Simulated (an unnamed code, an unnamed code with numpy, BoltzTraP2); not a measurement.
# Carriers in NaYS2, part 3 of 4

Aim: where do the bands of NaYS2 have their extrema, how heavy are electrons and holes, and what Seebeck coefficient follows?

unnamed code; DFT LDA, scalar-relativistic, plane waves, PAW.

So far. Step 4 (Bands over the whole zone): On this path the gap is indirect, 2.15 eV, with the valence top at Γ and the conduction bottom at F. The least direct gap is 2.97 eV. Step 7 (Curvature at the band edges): The refined gap is 2.147 eV, 29 meV under the value on the ground-state mesh, which misses an extremum.

## (8) Transport from the interpolated bands

The bands are interpolated by star functions and summed on a fine mesh. With rigid bands and one relaxation time τ, the Seebeck coefficient is free of τ and the conductivities scale with it.

This step: DFT LDA, scalar-relativistic, plane waves, PAW (unnamed code with numpy post-processing).

Numbers from this step:

- hole density-of-states mass at 300 K: 1.97 m_e, all valleys
- electron density-of-states mass at 300 K: 1.45 m_e, all valleys; rough where light
- gap used: 2.147 eV

Rigid bands, constant relaxation time; rows that the mesh does not resolve are left out; y agrees with x. Transport, by row, the first 40 of 48 rows:

```
T (K)  doping (cm^-3, + holes)  mu - E_VBM (eV)  S x (uV/K)  S z (uV/K)  sigma/tau x (1/(Ω m s))  sigma/tau z (1/(Ω m s))  kappa_e/tau x (W/(m K s))  kappa_e/tau z (W/(m K s))  S² sigma/tau x (W/(m K² s))  S² sigma/tau z (W/(m K² s))  R_H, B along z (cm³/C)  Lorenz number (1e-8 V²/K²)  conductivity mass (m_e)  minority/majority carriers  mean S with tau ~ 1/DOS (uV/K)
  300                 -1.00e21            2.379       -45.5       -39.9                  5.00e19                  3.14e19                    3.53e14                    2.17e14                      1.04e11                      5.01e10                -0.00462                        2.34                    0.644                    7.40e-42                           -22.4
  300                 -3.00e20            2.251       -93.7       -88.8                  1.60e19                  1.09e19                    1.04e14                    6.93e13                      1.41e11                      8.63e10                 -0.0159                        2.15                    0.591                    3.60e-39                           -62.6
  300                 -1.00e20            2.187      -164.5      -159.2                  5.40e18                  3.82e18                    3.19e13                    2.20e13                      1.46e11                      9.69e10                  -0.048                        1.95                    0.578                    1.20e-37                          -127.8
  300                 -3.00e19            2.143        -259      -253.4                  1.62e18                  1.17e18                    9.07e12                    6.31e12                      1.09e11                      7.50e10                  -0.159                        1.85                    0.575                    2.30e-36                          -218.6
  300                 -1.00e19            2.111        -351      -345.3                  5.40e17                  3.91e17                    2.96e12                    2.07e12                      6.65e10                      4.67e10                  -0.477                        1.81                    0.575                    2.40e-35                          -309.1
  300                 -3.00e18            2.079      -453.8      -448.1                  1.62e17                  1.18e17                    8.83e11                    6.17e11                      3.33e10                      2.36e10                   -1.59                         1.8                    0.575                    2.80e-34                          -411.3
  300                 -1.00e18             2.05      -548.2      -542.5                  5.40e16                  3.92e16                    2.94e11                    2.05e11                      1.62e10                      1.15e10                   -4.77                         1.8                    0.575                    2.60e-33                          -505.6
  300                 -1.00e17             1.99      -746.5      -740.8                  5.40e15                  3.92e15                    2.93e10                    2.05e10                       3.01e9                       2.15e9                   -47.6                        1.79                    0.574                    2.60e-31                          -703.8
  300                  1.00e17           0.1692       783.7       877.1                  3.56e15                  1.09e15                    2.16e10                     7.37e9                       2.19e9                       8.41e8                     114                        2.06                     1.03                    2.60e-31                           700.6
  300                  1.00e18           0.1096       585.5       678.8                  3.56e16                  1.09e16                    2.16e11                    7.37e10                      1.22e10                       5.04e9                    11.4                        2.06                     1.03                    2.60e-33                           502.5
  300                  3.00e18            0.081       491.3       584.3                  1.06e17                  3.29e16                    6.48e11                    2.21e11                      2.57e10                      1.12e10                     3.8                        2.06                     1.03                    2.80e-34                           408.4
  300                  1.00e19           0.0492       389.3       481.3                  3.51e17                  1.11e17                    2.15e12                    7.33e11                      5.32e10                      2.56e10                    1.14                        2.06                     1.04                    2.50e-35                           306.6
  300                  3.00e19            0.019       299.4       388.4                  1.03e18                  3.40e17                    6.37e12                    2.18e12                      9.21e10                      5.12e10                   0.384                        2.08                     1.06                    2.60e-36                           217.2
  300                  1.00e20          -0.0178       210.1       288.1                  3.18e18                  1.22e18                    2.04e13                    7.10e12                      1.40e11                      1.01e11                   0.118                        2.11                     1.12                    1.90e-37                           130.4
  300                  3.00e20          -0.0591       145.6       193.9                  8.26e18                  4.20e18                    5.52e13                    2.15e13                      1.75e11                      1.58e11                  0.0403                        2.12                     1.22                    1.30e-38                            77.4
  300                  1.00e21          -0.1245        91.7        90.3                  2.32e19                  1.50e19                    1.57e14                    8.60e13                      1.95e11                      1.23e11                  0.0117                        2.18                     1.38                    3.00e-40                            59.1
  600                 -1.00e21            2.368       -89.2       -75.7                  4.90e19                  2.98e19                    6.54e14                    3.57e14                      3.89e11                      1.71e11                 -0.0046                        2.17                    0.661                    3.60e-21                           -47.6
  600                 -3.00e20            2.229        -161      -151.2                  1.56e19                  1.03e19                    1.87e14                    1.12e14                      4.03e11                      2.34e11                 -0.0157                        1.96                    0.613                    1.80e-19                          -115.9
  600                 -1.00e20            2.147      -244.9      -235.6                  5.26e18                  3.56e18                    5.98e13                    3.69e13                      3.16e11                      1.98e11                 -0.0475                        1.85                      0.6                    2.60e-18                          -197.7
  600                 -3.00e19            2.075      -344.8      -335.7                  1.58e18                  1.08e18                    1.76e13                    1.10e13                      1.88e11                      1.22e11                  -0.158                        1.81                    0.596                    3.50e-17                          -296.6
  600                 -1.00e19            2.016      -438.4      -429.2                  5.29e17                  3.63e17                    5.83e12                    3.64e12                      1.02e11                      6.68e10                  -0.475                         1.8                    0.595                    3.30e-16                          -389.8
  600                 -3.00e18            1.953      -541.7      -532.6                  1.59e17                  1.09e17                    1.74e12                    1.09e12                      4.66e10                      3.09e10                   -1.58                        1.79                    0.595                    3.70e-15                            -493
  600                 -1.00e18            1.896      -636.3      -627.2                  5.29e16                  3.64e16                    5.81e11                    3.63e11                      2.14e10                      1.43e10                   -4.75                        1.79                    0.595                    3.40e-14                          -587.6
  600                 -1.00e17            1.777      -834.7      -825.6                  5.29e15                  3.64e15                    5.81e10                    3.63e10                       3.69e9                       2.48e9                   -47.5                        1.79                    0.595                    3.40e-12                          -785.9
  600                  1.00e17           0.4112         913         943                  2.65e15                  1.34e15                    3.13e10                    1.22e10                       2.21e9                       1.19e9                     119                        1.88                     1.27                    3.40e-12                           833.8
  600                  1.00e18           0.2921       714.7       744.5                  2.65e16                  1.34e16                    3.12e11                    1.22e11                      1.35e10                       7.43e9                    11.9                        1.88                     1.27                    3.40e-14                           635.4
  600                  3.00e18           0.2352       620.1       649.9                  7.94e16                  4.02e16                    9.37e11                    3.66e11                      3.05e10                      1.70e10                    3.97                        1.88                     1.27                    3.80e-15                             541
  600                  1.00e19           0.1727       516.8       546.1                  2.64e17                  1.34e17                    3.12e12                    1.22e12                      7.06e10                      4.00e10                    1.19                        1.88                     1.28                    3.40e-16                             438
  600                  3.00e19            0.115       423.3       451.4                  7.88e17                  4.04e17                    9.31e12                    3.67e12                      1.41e11                      8.22e10                   0.397                        1.88                     1.28                    3.70e-17                           345.4
  600                  1.00e20           0.0497       323.5       347.4                  2.58e18                  1.36e18                    3.05e13                    1.23e13                      2.70e11                      1.64e11                   0.119                        1.88                      1.3                    3.10e-18                           248.8
  600                  3.00e20          -0.0153       238.2       252.4                  7.43e18                  4.14e18                    8.83e13                    3.80e13                      4.22e11                      2.64e11                  0.0392                        1.88                     1.33                    3.00e-19                           172.2
  600                  1.00e21           -0.104         155       150.9                  2.31e19                  1.37e19                    2.75e14                    1.36e14                      5.56e11                      3.13e11                  0.0113                        1.91                     1.41                    1.60e-20                           111.6
  900                 -1.00e21            2.348      -128.1      -103.9                  4.77e19                  2.75e19                    9.22e14                    4.17e14                      7.83e11                      2.97e11                -0.00456                        2.04                    0.687                    4.30e-14                           -73.9
  900                 -3.00e20            2.192      -210.1      -191.9                  1.50e19                  9.41e18                    2.68e14                    1.34e14                      6.63e11                      3.47e11                 -0.0155                        1.89                    0.643                    1.10e-12                          -155.1
  900                 -1.00e20            2.087        -298      -281.2                  5.08e18                  3.26e18                    8.75e13                    4.51e13                      4.51e11                      2.58e11                 -0.0469                        1.82                     0.63                    1.30e-11                          -242.5
  900                 -3.00e19            1.986      -399.3        -383                  1.53e18                  9.90e17                    2.60e13                    1.35e13                      2.44e11                      1.45e11                  -0.157                         1.8                    0.626                    1.50e-10                          -343.5
  900                 -1.00e19            1.899      -493.3      -477.1                  5.11e17                  3.31e17                    8.65e12                    4.51e12                      1.24e11                      7.54e10                   -0.47                        1.79                    0.625                     1.40e-9                          -437.4
  900                 -3.00e18            1.805      -596.8      -580.6                  1.53e17                  9.95e16                    2.59e12                    1.35e12                      5.46e10                      3.36e10                   -1.57                        1.79                    0.624                     1.60e-8                          -540.9
  900                 -1.00e18             1.72      -691.4      -675.2                  5.11e16                  3.32e16                    8.64e11                    4.51e11                      2.44e10                      1.51e10                    -4.7                        1.79                    0.624                     1.40e-7                          -635.5
  900                 -1.00e17            1.541      -889.8      -873.6                  5.11e15                  3.32e15                    8.66e10                    4.52e10                       4.05e9                       2.53e9                     -47                        1.79                    0.624                     1.40e-5                          -833.8
```

Mean of the diagonal. The Seebeck coefficient by p-type doping:

| p-type doping (cm^-3) | 300 K (μV/K) | 600 K (μV/K) | 900 K (μV/K) |
| --- | --- | --- | --- |
| 1.0e17 | 815 | 923 | 976 |
| 1.0e18 | 617 | 725 | 777 |
| 3.0e18 | 522 | 630 | 683 |
| 1.0e19 | 420 | 527 | 579 |
| 3.0e19 | 329 | 433 | 485 |
| 1.0e20 | 236 | 332 | 382 |
| 3.0e20 | 162 | 243 | 290 |
| 1.0e21 | 91.3 | 154 | 193 |

The density of states has structure finer than the step of the table below, so its rows give means over 0.2 eV, whole bins alone (the curve runs from -1.5 to 3.64 eV). Peaks (eV: height): -1.24: 9.23, -0.82: 6.00, 3.34: 3.20.

The density of states by energy, zero at the valence-band maximum; means over each step:

energy (eV), density of states (states/eV/cell) and a bar:
```
     -1.4       4.72 ############################
     -1.2       4.92 #############################
     -1.0       3.76 #######################
     -0.8       5.01 ##############################
     -0.6       3.49 #####################
     -0.4       2.73 ################
     -0.2       1.61 ##########
      0.0       0.26 ##
      0.2       0.00 
      0.4       0.00 
      0.6       0.00 
      0.8       0.00 
      1.0       0.00 
      1.2       0.00 
      1.4       0.00 
      1.6       0.00 
      1.8       0.00 
      2.0       0.00 
      2.2       0.23 #
      2.4       0.66 ####
      2.6       1.18 #######
      2.8       1.53 #########
      3.0       1.69 ##########
      3.2       2.16 #############
      3.4       2.16 #############
```

Settings: bands on 15×15×15 points, 1936 star functions (5 a point), sums on 105×105×105; no shift of the gap.

The thermal density-of-states mass of electrons, 1.4 mₑ, agrees with 1.4 mₑ from the curvature and the valley count.

Measured cost of this study's runs, whether or not they are used above (LDA, NaYS2, 4 atoms), all on 2 threads of Arm Neoverse V2, shared host:

| program | run | k-mesh | cutoff | dense mesh | runs | wall time |
| --- | --- | --- | --- | --- | --- | --- |
| unnamed code | SCF | 6×6×6 | 420 eV | – | 3 | 1.6 to 4.9 s each |
| unnamed code | relaxation of atoms | 9×9×9 | 420 eV | – | 1 | 17 s |
| unnamed code | SCF, dense-mesh levels and bands, from a saved state | 9×9×9 | 420 eV | 15×15×15 | 1 | 18 s |
| unnamed code | SCF and states at listed k-points, from a saved state | 9×9×9 | 420 eV | – | 3 | 5 to 8.3 s each |
| BoltzTraP2 | BoltzTraP2 interpolation and integration | – | – | 15×15×15 | 1 | 4 s |
| unnamed code | relaxation of atoms and states at listed k-points | 6×6×6 | 420 eV | – | 6 | 7.2 to 14 s each |
| unnamed code | DFPT phonons | 9×9×9 | 420 eV | – | 1 | 5.1 min |

[end of part 3 of 4]

[Launcher and loader lines and one remark on files are left out of these logs.]

[Logs are printed without paths, hosts, clocks, repeated set-up lines and the standing remarks that a program may print on its own settings, such as how far it seeks lower states.]

[Hosts, paths, dates, database ids (printed as entryN), source tags and the programs' standing remarks are cut or masked in the printed files.]
